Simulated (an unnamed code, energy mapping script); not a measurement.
**CuH2O2 monolayer: energy mapping under LDA+U (9 eV)**

Wanted: the magnetic order of CuH2O2 monolayer, its couplings and an estimate of its ordering temperature, by LDA+U (9 eV).

Program: the unnamed code. Level of theory: LDA with U = 9 eV on Cu d, ortho-atomic projectors; plane waves, U on orthogonalised atomic orbitals unless named otherwise, collinear spin, no spin–orbit coupling. Results are calculated unless marked as measured.

This is a report of a sequence of runs, with most program output left out.

## (1) Set-up

The cell holds 10 atoms: 2 Cu, 4 O and 4 H. Its edges and angles: a = 5.244 Å, b = 2.957 Å, c = 20.213 Å, α = 90.0°, β = 90.0°, γ = 92.8°. It derives from CuH2O2. one layer cut from the bulk crystal, unrelaxed, 15 A of vacuum. Vacuum lies along c.

Coordinates:

```cif
data_structure
_symmetry_space_group_name_H-M 'P 1'
_symmetry_Int_Tables_number 1
_cell_length_a 5.2440
_cell_length_b 2.9571
_cell_length_c 20.2127
_cell_angle_alpha 90.000
_cell_angle_beta 90.000
_cell_angle_gamma 92.765
_cell_volume 313.07
loop_
_atom_site_label
_atom_site_type_symbol
_atom_site_fract_x
_atom_site_fract_y
_atom_site_fract_z
_atom_site_occupancy
Cu1 Cu 0.71539 0.45737 0.45988 1
O2 O 0.73815 0.97448 0.39391 1
O3 O 0.78838 0.94591 0.52298 1
O4 O 0.28837 0.44591 0.47702 1
Cu5 Cu 0.21539 0.95737 0.54012 1
H6 H 0.19553 0.39988 0.43547 1
O7 O 0.23815 0.47448 0.60610 1
H8 H 0.07103 0.46338 0.62894 1
H9 H 0.69553 0.89988 0.56453 1
H10 H 0.57103 0.96338 0.37106 1
```

The cell comes from a database of computed structures, and need not be the one that the compound takes in experiment.

The U corrects the self-interaction that lets semilocal functionals spread d and f electrons too far. Its value here is typed, not computed.

## (2) A run to fix the orbital filling

A corrected shell can settle in several orbital fillings. One parallel run, with an occupation width a fifth wider than the orders use, therefore is to supply the occupation matrices. All orders start from them.

File input.yaml:

```yaml
crystal:
  lattice:
    - [5.243995, 0.0, 0.0]
    - [-0.142648, 2.953667, 0.0]
    - [0.0, 0.0, 20.212658]
  atoms:
    - { symbol: Cu, position: [0.715393, 0.4573685, 0.459876], spin: 1.0 }
    - { symbol: O, position: [0.738151, 0.974483, 0.393905] }
    - { symbol: O, position: [0.788375, 0.945907, 0.522977] }
    - { symbol: O, position: [0.288375, 0.445907, 0.477023] }
    - { symbol: Cu, position: [0.215393, 0.9573685, 0.540124], spin: 1.0 }
    - { symbol: H, position: [0.195528, 0.399879, 0.43547] }
    - { symbol: O, position: [0.238151, 0.474483, 0.606095] }
    - { symbol: H, position: [0.071031, 0.463377, 0.628945] }
    - { symbol: H, position: [0.695528, 0.899879, 0.56453] }
    - { symbol: H, position: [0.571031, 0.963377, 0.371055] }
magnetization:
  spin_polarized: true
kpoints:
  mp_grid: { grid: [5, 9, 1] }
hamiltonian:
  xc: lda
  hubbard:
    sites: [{ species: Cu, l: d, u_eff: 9.0 }]
    projectors: ortho-atomic
scf:
  occupations: { method: fermi_dirac, width: 0.06 }
output:
  eigenvalues: true
```

Run with:

```console
dft run input.yaml --threads 4 --pin off --max-ram 8192MiB --backend cpu --events-out ev --progress --plain --runs-dir out
```

It took 52 s on 4 threads of Arm Neoverse V1, shared host; peak memory 0.93 GiB; 3.3 min of CPU time.

Read from the output:

| Item | Value |
| --- | --- |
| final state | ferromagnetic |
| electrons in the corrected shells | 9.348, 9.348 e |
| largest moment | 0.658 μB |

## (3) Parallel start in cell A (20 atoms)

Each cell gets its own parallel run on the same mesh, so that most of the mesh error cancels in the differences.

File input.yaml:

```yaml
crystal:
  lattice:
    - [5.101347, 2.953667, 0.0]
    - [-0.285296, 5.907334, 0.0]
    - [0.0, 0.0, 20.212658]
  atoms:
    - { symbol: Cu, position: [0.715393, 0.87098775, 0.459876], spin: 1.0 }
    - { symbol: Cu, position: [0.715393, 0.37098775, 0.459876], spin: 1.0 }
    - { symbol: O, position: [0.738151, 0.118166, 0.393905] }
    - { symbol: O, position: [0.738151, 0.618166, 0.393905] }
    - { symbol: O, position: [0.788375, 0.078766, 0.522977] }
    - { symbol: O, position: [0.788375, 0.578766, 0.522977] }
    - { symbol: O, position: [0.288375, 0.078766, 0.477023] }
    - { symbol: O, position: [0.288375, 0.578766, 0.477023] }
    - { symbol: Cu, position: [0.215393, 0.37098775, 0.540124], spin: 1.0 }
    - { symbol: Cu, position: [0.215393, 0.87098775, 0.540124], spin: 1.0 }
    - { symbol: H, position: [0.195528, 0.1021755, 0.43547] }
    - { symbol: H, position: [0.195528, 0.6021755, 0.43547] }
    - { symbol: O, position: [0.238151, 0.118166, 0.606095] }
    - { symbol: O, position: [0.238151, 0.618166, 0.606095] }
    - { symbol: H, position: [0.071031, 0.196173, 0.628945] }
    - { symbol: H, position: [0.071031, 0.696173, 0.628945] }
    - { symbol: H, position: [0.695528, 0.1021755, 0.56453] }
    - { symbol: H, position: [0.695528, 0.6021755, 0.56453] }
    - { symbol: H, position: [0.571031, 0.196173, 0.371055] }
    - { symbol: H, position: [0.571031, 0.696173, 0.371055] }
magnetization:
  spin_polarized: true
kpoints:
  mp_grid: { grid: [5, 5, 1] }
hamiltonian:
  xc: lda
  hubbard:
    sites:
      - { species: Cu, l: d, u_eff: 9.0 }
      - { site: 0, l: d, u_eff: 9.0, starting_ns: [{ spin: up, occupation_matrix: cu1_major }, { spin: down, occupation_matrix: cu1_minor }] }
      - { site: 1, l: d, u_eff: 9.0, starting_ns: [{ spin: up, occupation_matrix: cu1_major }, { spin: down, occupation_matrix: cu1_minor }] }
      - { site: 8, l: d, u_eff: 9.0, starting_ns: [{ spin: up, occupation_matrix: cu5_major }, { spin: down, occupation_matrix: cu5_minor }] }
      - { site: 9, l: d, u_eff: 9.0, starting_ns: [{ spin: up, occupation_matrix: cu5_major }, { spin: down, occupation_matrix: cu5_minor }] }
    projectors: ortho-atomic
    occupation_matrices:
      cu1_major:
        matrix:
          - [0.997, 0.0, 0.0, 0.002, 0.0]
          - [0.0, 0.998, 0.0, -0.001, 0.0]
          - [0.0, 0.0, 0.995, -0.001, 0.0]
          - [0.002, -0.001, -0.001, 0.993, 0.0]
          - [0.0, 0.0, 0.0, 0.0, 0.998]
      cu1_minor:
        matrix:
          - [0.996, -0.001, 0.025, 0.003, -0.002]
          - [-0.001, 0.998, 0.019, 0.0, -0.002]
          - [0.025, 0.019, 0.387, -0.028, 0.05]
          - [0.003, 0.0, -0.028, 0.991, 0.002]
          - [-0.002, -0.002, 0.05, 0.002, 0.994]
      cu5_major:
        matrix:
          - [0.997, 0.0, 0.0, 0.002, 0.0]
          - [0.0, 0.998, 0.0, 0.001, 0.0]
          - [0.0, 0.0, 0.995, 0.001, 0.0]
          - [0.002, 0.001, 0.001, 0.993, 0.0]
          - [0.0, 0.0, 0.0, 0.0, 0.998]
      cu5_minor:
        matrix:
          - [0.996, 0.001, -0.025, 0.003, -0.002]
          - [0.001, 0.998, 0.019, 0.0, 0.002]
          - [-0.025, 0.019, 0.387, 0.028, -0.05]
          - [0.003, 0.0, 0.028, 0.991, 0.002]
          - [-0.002, 0.002, -0.05, 0.002, 0.994]
scf:
  occupations: { method: fermi_dirac, width: 0.05 }
output:
  eigenvalues: true
```

Wall time 87 s (4 threads); peak memory 2.1 GiB; 5.6 min of CPU time.

Spin moment in the sphere by atom:

| atom | spin moment in the sphere (μB) |
| --- | --- |
| Cu1 | 0.658 |
| Cu2 | 0.658 |
| O3 | 0.079 |
| O4 | 0.079 |
| O5 | 0.055 |
| O6 | 0.055 |
| O7 | 0.055 |
| O8 | 0.055 |
| Cu9 | 0.658 |
| Cu10 | 0.658 |
| H11 | 0.001 |
| H12 | 0.001 |
| O13 | 0.079 |
| O14 | 0.079 |
| H15 | -0.001 |
| H16 | -0.001 |
| H17 | 0.001 |
| H18 | 0.001 |
| H19 | -0.001 |
| H20 | -0.001 |

The run ends ferromagnetic.

## (4) Run 2 (compensated +−+−; cell A, 20 atoms)

This order reverses 2 of the 2 neighbours at 2.96 Å, 2 of the 2 neighbours at 3.36 Å and 0 of the 2 neighbours at 3.47 Å, counted for an average magnetic atom.

Changes to input.yaml since step 3:

```diff
@@ -7,3 +7,3 @@
     - { symbol: Cu, position: [0.715393, 0.87098775, 0.459876], spin: 1.0 }
-    - { symbol: Cu, position: [0.715393, 0.37098775, 0.459876], spin: 1.0 }
+    - { symbol: Cu, position: [0.715393, 0.37098775, 0.459876], spin: -1.0 }
     - { symbol: O, position: [0.738151, 0.118166, 0.393905] }
@@ -15,3 +15,3 @@
     - { symbol: Cu, position: [0.215393, 0.37098775, 0.540124], spin: 1.0 }
-    - { symbol: Cu, position: [0.215393, 0.87098775, 0.540124], spin: 1.0 }
+    - { symbol: Cu, position: [0.215393, 0.87098775, 0.540124], spin: -1.0 }
     - { symbol: H, position: [0.195528, 0.1021755, 0.43547] }
@@ -36,5 +36,5 @@
       - { site: 0, l: d, u_eff: 9.0, starting_ns: [{ spin: up, occupation_matrix: cu1_major }, { spin: down, occupation_matrix: cu1_minor }] }
-      - { site: 1, l: d, u_eff: 9.0, starting_ns: [{ spin: up, occupation_matrix: cu1_major }, { spin: down, occupation_matrix: cu1_minor }] }
+      - { site: 1, l: d, u_eff: 9.0, starting_ns: [{ spin: up, occupation_matrix: cu1_minor }, { spin: down, occupation_matrix: cu1_major }] }
       - { site: 8, l: d, u_eff: 9.0, starting_ns: [{ spin: up, occupation_matrix: cu5_major }, { spin: down, occupation_matrix: cu5_minor }] }
-      - { site: 9, l: d, u_eff: 9.0, starting_ns: [{ spin: up, occupation_matrix: cu5_major }, { spin: down, occupation_matrix: cu5_minor }] }
+      - { site: 9, l: d, u_eff: 9.0, starting_ns: [{ spin: up, occupation_matrix: cu5_minor }, { spin: down, occupation_matrix: cu5_major }] }
     projectors: ortho-atomic
```

Wall time 60 s (4 threads); peak memory 2 GiB; 3.8 min of CPU time.

Spin moment in the sphere by atom:

```csv
atom,spin moment in the sphere (μB)
Cu1,0.662
Cu2,-0.662
O3,0.002
O4,-0.002
O5,0.001
O6,-0.001
O7,-0.001
O8,0.001
Cu9,0.662
Cu10,-0.662
H11,0.001
H12,-0.001
O13,-0.002
O14,0.002
H15,0.000
H16,0.000
H17,-0.001
H18,0.001
H19,0.000
H20,0.000
```

The run ends antiferromagnetic, 6.78 meV a magnetic atom above the parallel order of its cell.

## (5) Compensated +−−+ start in cell A (20 atoms)

This order reverses 2 of the 2 neighbours at 2.96 Å, 0 of the 2 neighbours at 3.36 Å and 2 of the 2 neighbours at 3.47 Å, counted for an average magnetic atom.

Changes to input.yaml since step 4:

```diff
@@ -14,4 +14,4 @@
     - { symbol: O, position: [0.288375, 0.578766, 0.477023] }
-    - { symbol: Cu, position: [0.215393, 0.37098775, 0.540124], spin: 1.0 }
-    - { symbol: Cu, position: [0.215393, 0.87098775, 0.540124], spin: -1.0 }
+    - { symbol: Cu, position: [0.215393, 0.37098775, 0.540124], spin: -1.0 }
+    - { symbol: Cu, position: [0.215393, 0.87098775, 0.540124], spin: 1.0 }
     - { symbol: H, position: [0.195528, 0.1021755, 0.43547] }
@@ -37,4 +37,4 @@
       - { site: 1, l: d, u_eff: 9.0, starting_ns: [{ spin: up, occupation_matrix: cu1_minor }, { spin: down, occupation_matrix: cu1_major }] }
-      - { site: 8, l: d, u_eff: 9.0, starting_ns: [{ spin: up, occupation_matrix: cu5_major }, { spin: down, occupation_matrix: cu5_minor }] }
-      - { site: 9, l: d, u_eff: 9.0, starting_ns: [{ spin: up, occupation_matrix: cu5_minor }, { spin: down, occupation_matrix: cu5_major }] }
+      - { site: 8, l: d, u_eff: 9.0, starting_ns: [{ spin: up, occupation_matrix: cu5_minor }, { spin: down, occupation_matrix: cu5_major }] }
+      - { site: 9, l: d, u_eff: 9.0, starting_ns: [{ spin: up, occupation_matrix: cu5_major }, { spin: down, occupation_matrix: cu5_minor }] }
     projectors: ortho-atomic
```

Wall time 62 s (4 threads); peak memory 2 GiB.

The run ends antiferromagnetic, 6.95 meV a magnetic atom above the parallel order of its cell.

## (6) Run 4 (uncompensated +++−; cell A, 20 atoms)

This order reverses 1 of the 2 neighbours at 2.96 Å, 1 of the 2 neighbours at 3.36 Å and 1 of the 2 neighbours at 3.47 Å, counted for an average magnetic atom.

Changes to input.yaml since step 5:

```diff
@@ -7,3 +7,3 @@
     - { symbol: Cu, position: [0.715393, 0.87098775, 0.459876], spin: 1.0 }
-    - { symbol: Cu, position: [0.715393, 0.37098775, 0.459876], spin: -1.0 }
+    - { symbol: Cu, position: [0.715393, 0.37098775, 0.459876], spin: 1.0 }
     - { symbol: O, position: [0.738151, 0.118166, 0.393905] }
@@ -14,4 +14,4 @@
     - { symbol: O, position: [0.288375, 0.578766, 0.477023] }
-    - { symbol: Cu, position: [0.215393, 0.37098775, 0.540124], spin: -1.0 }
-    - { symbol: Cu, position: [0.215393, 0.87098775, 0.540124], spin: 1.0 }
+    - { symbol: Cu, position: [0.215393, 0.37098775, 0.540124], spin: 1.0 }
+    - { symbol: Cu, position: [0.215393, 0.87098775, 0.540124], spin: -1.0 }
     - { symbol: H, position: [0.195528, 0.1021755, 0.43547] }
@@ -36,5 +36,5 @@
       - { site: 0, l: d, u_eff: 9.0, starting_ns: [{ spin: up, occupation_matrix: cu1_major }, { spin: down, occupation_matrix: cu1_minor }] }
-      - { site: 1, l: d, u_eff: 9.0, starting_ns: [{ spin: up, occupation_matrix: cu1_minor }, { spin: down, occupation_matrix: cu1_major }] }
-      - { site: 8, l: d, u_eff: 9.0, starting_ns: [{ spin: up, occupation_matrix: cu5_minor }, { spin: down, occupation_matrix: cu5_major }] }
-      - { site: 9, l: d, u_eff: 9.0, starting_ns: [{ spin: up, occupation_matrix: cu5_major }, { spin: down, occupation_matrix: cu5_minor }] }
+      - { site: 1, l: d, u_eff: 9.0, starting_ns: [{ spin: up, occupation_matrix: cu1_major }, { spin: down, occupation_matrix: cu1_minor }] }
+      - { site: 8, l: d, u_eff: 9.0, starting_ns: [{ spin: up, occupation_matrix: cu5_major }, { spin: down, occupation_matrix: cu5_minor }] }
+      - { site: 9, l: d, u_eff: 9.0, starting_ns: [{ spin: up, occupation_matrix: cu5_minor }, { spin: down, occupation_matrix: cu5_major }] }
     projectors: ortho-atomic
```

It took 1.7 min on 4 threads; peak memory 2.1 GiB; 6.5 min of CPU time.

The run ends ferrimagnetic, 3.74 meV a magnetic atom above the parallel order of its cell.

## (7) Parallel start in cell B (10 atoms)

A new cell needs its own zero of energy.

File input.yaml:

```yaml
crystal:
  lattice:
    - [5.243995, 0.0, 0.0]
    - [-0.142648, 2.953667, 0.0]
    - [0.0, 0.0, 20.212658]
  atoms:
    - { symbol: Cu, position: [0.715393, 0.4573685, 0.459876], spin: 1.0 }
    - { symbol: O, position: [0.738151, 0.974483, 0.393905] }
    - { symbol: O, position: [0.788375, 0.945907, 0.522977] }
    - { symbol: O, position: [0.288375, 0.445907, 0.477023] }
    - { symbol: Cu, position: [0.215393, 0.9573685, 0.540124], spin: 1.0 }
    - { symbol: H, position: [0.195528, 0.399879, 0.43547] }
    - { symbol: O, position: [0.238151, 0.474483, 0.606095] }
    - { symbol: H, position: [0.071031, 0.463377, 0.628945] }
    - { symbol: H, position: [0.695528, 0.899879, 0.56453] }
    - { symbol: H, position: [0.571031, 0.963377, 0.371055] }
magnetization:
  spin_polarized: true
kpoints:
  mp_grid: { grid: [5, 9, 1] }
hamiltonian:
  xc: lda
  hubbard:
    sites:
      - { species: Cu, l: d, u_eff: 9.0 }
      - { site: 0, l: d, u_eff: 9.0, starting_ns: [{ spin: up, occupation_matrix: cu1_major }, { spin: down, occupation_matrix: cu1_minor }] }
      - { site: 4, l: d, u_eff: 9.0, starting_ns: [{ spin: up, occupation_matrix: cu5_major }, { spin: down, occupation_matrix: cu5_minor }] }
    projectors: ortho-atomic
    occupation_matrices:
      cu1_major:
        matrix:
          - [0.997, 0.0, 0.0, 0.002, 0.0]
          - [0.0, 0.998, 0.0, -0.001, 0.0]
          - [0.0, 0.0, 0.995, -0.001, 0.0]
          - [0.002, -0.001, -0.001, 0.993, 0.0]
          - [0.0, 0.0, 0.0, 0.0, 0.998]
      cu1_minor:
        matrix:
          - [0.996, -0.001, 0.025, 0.003, -0.002]
          - [-0.001, 0.998, 0.019, 0.0, -0.002]
          - [0.025, 0.019, 0.387, -0.028, 0.05]
          - [0.003, 0.0, -0.028, 0.991, 0.002]
          - [-0.002, -0.002, 0.05, 0.002, 0.994]
      cu5_major:
        matrix:
          - [0.997, 0.0, 0.0, 0.002, 0.0]
          - [0.0, 0.998, 0.0, 0.001, 0.0]
          - [0.0, 0.0, 0.995, 0.001, 0.0]
          - [0.002, 0.001, 0.001, 0.993, 0.0]
          - [0.0, 0.0, 0.0, 0.0, 0.998]
      cu5_minor:
        matrix:
          - [0.996, 0.001, -0.025, 0.003, -0.002]
          - [0.001, 0.998, 0.019, 0.0, 0.002]
          - [-0.025, 0.019, 0.387, 0.028, -0.05]
          - [0.003, 0.0, 0.028, 0.991, 0.002]
          - [-0.002, 0.002, -0.05, 0.002, 0.994]
scf:
  occupations: { method: fermi_dirac, width: 0.05 }
output:
  eigenvalues: true
```

Elapsed: 32 s, on 4 threads; peak memory 0.93 GiB; 2.1 min of CPU time.

The run ends ferromagnetic. For each magnetic atom its energy differs from the parallel run of the first cell by 0.03 meV, an error that one common reference would have brought in.

## (8) Compensated +− start in cell B (10 atoms)

This order reverses 0 of the 2 neighbours at 2.96 Å, 2 of the 2 neighbours at 3.36 Å and 2 of the 2 neighbours at 3.47 Å, counted for an average magnetic atom.

Changes to input.yaml since step 7:

```diff
@@ -10,3 +10,3 @@
     - { symbol: O, position: [0.288375, 0.445907, 0.477023] }
-    - { symbol: Cu, position: [0.215393, 0.9573685, 0.540124], spin: 1.0 }
+    - { symbol: Cu, position: [0.215393, 0.9573685, 0.540124], spin: -1.0 }
     - { symbol: H, position: [0.195528, 0.399879, 0.43547] }
@@ -26,3 +26,3 @@
       - { site: 0, l: d, u_eff: 9.0, starting_ns: [{ spin: up, occupation_matrix: cu1_major }, { spin: down, occupation_matrix: cu1_minor }] }
-      - { site: 4, l: d, u_eff: 9.0, starting_ns: [{ spin: up, occupation_matrix: cu5_major }, { spin: down, occupation_matrix: cu5_minor }] }
+      - { site: 4, l: d, u_eff: 9.0, starting_ns: [{ spin: up, occupation_matrix: cu5_minor }, { spin: down, occupation_matrix: cu5_major }] }
     projectors: ortho-atomic
```

Run time: 44 s. Hardware: 4 threads; peak memory 0.94 GiB; 2.9 min of CPU time.

The run ends antiferromagnetic, 1.24 meV a magnetic atom above the parallel order of its cell.

## (9) The fit

Each energy difference is a sum of couplings weighted by the pairs that the order reverses. A few near shells are fitted to the differences by least squares. Energies are those extrapolated to zero occupation width, not the free energies F.

The orders side by side; each is measured from the parallel order in the same cell and on the same mesh:

```csv
order,atoms,energy (meV a magnetic atom),moments (μB),moments kept as typed,"opposed neighbours at 2.96, 3.36, 3.47 Å"
parallel in cell A,20,0.00,0.66,yes,"0, 0, 0"
compensated +−+− in cell A,20,6.78,0.66,yes,"2, 2, 0"
compensated +−−+ in cell A,20,6.95,0.66,yes,"2, 0, 2"
uncompensated +++− in cell A,20,3.74,0.66,yes,"1, 1, 1"
parallel in cell B,10,0.00,0.66,yes,"0, 0, 0"
compensated +− in cell B,10,1.24,0.66,yes,"0, 2, 2"
```

Couplings from the energies, with E = −Σ J e·e over ordered pairs:

```
 pair  distance (Å)  neighbours  J (meV)
Cu–Cu          2.96           2     1.56
Cu–Cu          3.36           2    0.134
Cu–Cu          3.47           2    0.177
```

Limits of this fit: near shells that these orders cannot separate enter the values.

## (10) Beside the first set of runs

The first set of orders, under LDA+U (1.5 eV), took 29 min of CPU time summed over its finished orders (seed run apart), these 25 min.

```csv
quantity,this set,first set
"J at 2.96 Å, meV",1.56,1.18
"J at 3.36 Å, meV",0.134,0.488
"J at 3.47 Å, meV",0.177,0.715
```

The coupling that led in the first set goes from 1.18 to 1.56 meV.

## (11) Outcome

| Item | Value |
| --- | --- |
| lowest order tried | parallel |
| largest fitted value (a combination of shells), Cu–Cu at 2.96 Å | 1.56 meV |

Of the orders tried, CuH2O2 monolayer prefers parallel moments under LDA+U (9 eV). The coupling at 2.96 Å is 1.3 times that of the first set, at 0.87 times the CPU time. The largest fitted coupling is the Cu–Cu pair at 2.96 Å, ferromagnetic at 1.6 meV, across a ligand at about 96°. A ferromagnetic sign on a path near 90° is what the Goodenough–Kanamori rules expect, though these runs do not test the mechanism. The orders also reverse pairs at 5.24, 5.30 and 5.50 Å, which are not fitted, so the fitted values hold their part too. No fitted order reverses the pairs at 5.89 Å, so their coupling is unknown and is set to zero in the model. The 4 differences hold only 3 independent equations for a pair model, so the fit of 3 couplings has none to spare and its small miss tests the pair form alone. In the fitted orders moments change by up to 0.56 % against the parallel run of the same cell, so their size stays put. With a near shell that the orders cannot separate, no temperature is given.

[Logs and program files are shortened in this print: banners, set-up blocks, solver, clock and traceback lines can be left out without a mark of their own.]

[Logs are printed without paths, hosts, clocks, repeated set-up lines and the standing remarks that a program may print on its own settings, such as how far it seeks lower states.]

[Hosts, paths, dates, database ids (printed as entryN), source tags and the programs' standing remarks are cut or masked in the printed files.]

[Where a cell is said to come from a database of computed structures, the database is the Materials Project.]
